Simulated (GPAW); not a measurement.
# The Al K excitation threshold of AlP (F-43m) under uniform strain

For each volume the threshold was computed as E(hole) − E(ground) plus the lowest empty eigenvalue of the hole cell (GPAW, LDA, 8-atom cell, total energies on 3×3×3 k points, the eigenvalue on 5×5×5, hole spin-paired). The values are raw, 14 eV above the value with the free atom's term for the hole's spin taken off; only their change is used. The threshold is the spectrum's zero, where absorption may be weak, not the visible edge.

| volume | ln(V/V₀) | threshold (eV) |
| --- | --- | --- |
| V × 0.94 | -0.06188 | 1564.089 |
| V × 0.97 | -0.03046 | 1564.240 |
| V × 1 | +0.00000 | 1564.312 |
| V × 1.03 | +0.02956 | 1564.357 |
| V × 1.06 | +0.05827 | ? |

The database entry behind the starting cell differs from later determinations by our own check (0.1 to 0.3 % short, probably kX units), so it need not match the best structure at ambient conditions.

Fit a straight line in ln(V/V₀), give its slope, and predict the threshold at V × 1.06.

The means of the given rows are x̄ = -0.01570 and Ē = 1564.249 eV. Σ(x − x̄)(E − Ē) = 0.0134 and Σ(x − x̄)² = 0.004645, so the slope is +2.88 eV, and the line passes the given rows within 0.033 eV. At x = +0.05827 it gives 1564.249 + (+2.88) × (+0.07397) = 1564.463 eV. The run gives 1564.384 eV, a miss of +0.079 eV over a total move of +0.295 eV. The rows bend away from the line, so the slope is only a mean over the range. It stands for the clamped-ion volume deformation potential of the lowest empty level of the hole cell on this mesh (the hole may pull it below the band edge) against the Al 1s level, with the hole's relaxation included: the threshold rises by 0.029 eV for 1 % of expansion. The charged cell's image error also scales with the cell's size and isn't taken out.

Measured cost of this study's runs, whether or not they are used above (GPAW, LDA, AlP, cutoff 430 eV), all on 4 MPI ranks of Arm Neoverse V1, shared host:

| run | atoms | k-mesh | spectrum's k-mesh | empty bands | core hole | wall time |
| --- | --- | --- | --- | --- | --- | --- |
| SCF | 2 | 8×8×8 | – | – | – | 3.5 s |
| core-level spectrum | 8 | 3×3×3 | 5×5×5 | 99 | FCH | 23 s |
| core-level spectrum | 8 | 3×3×3 | 5×5×5 | 94 | FCH | 22 s |
| core-level spectrum | 8 | 3×3×3 | 5×5×5 | 96 | FCH | 22 s |
| core-level spectrum | 8 | 3×3×3 | 5×5×5 | 102 | FCH | 23 s |
| core-level spectrum | 8 | 3×3×3 | 5×5×5 | 105 | FCH | 25 s |

[Hosts, paths, dates, database ids (printed as entryN), source tags and the programs' standing remarks are cut or masked in the printed files.]

[Lists of maxima count a maximum above −3 eV only where it reaches 4 % of the highest in the window and stands out from its surroundings by 2 % of it (1.5 % where it reaches 55 %); shoulders and weaker maxima are passed over, and of the rest the first, up to two pre-edge ones and the few strongest are named.]
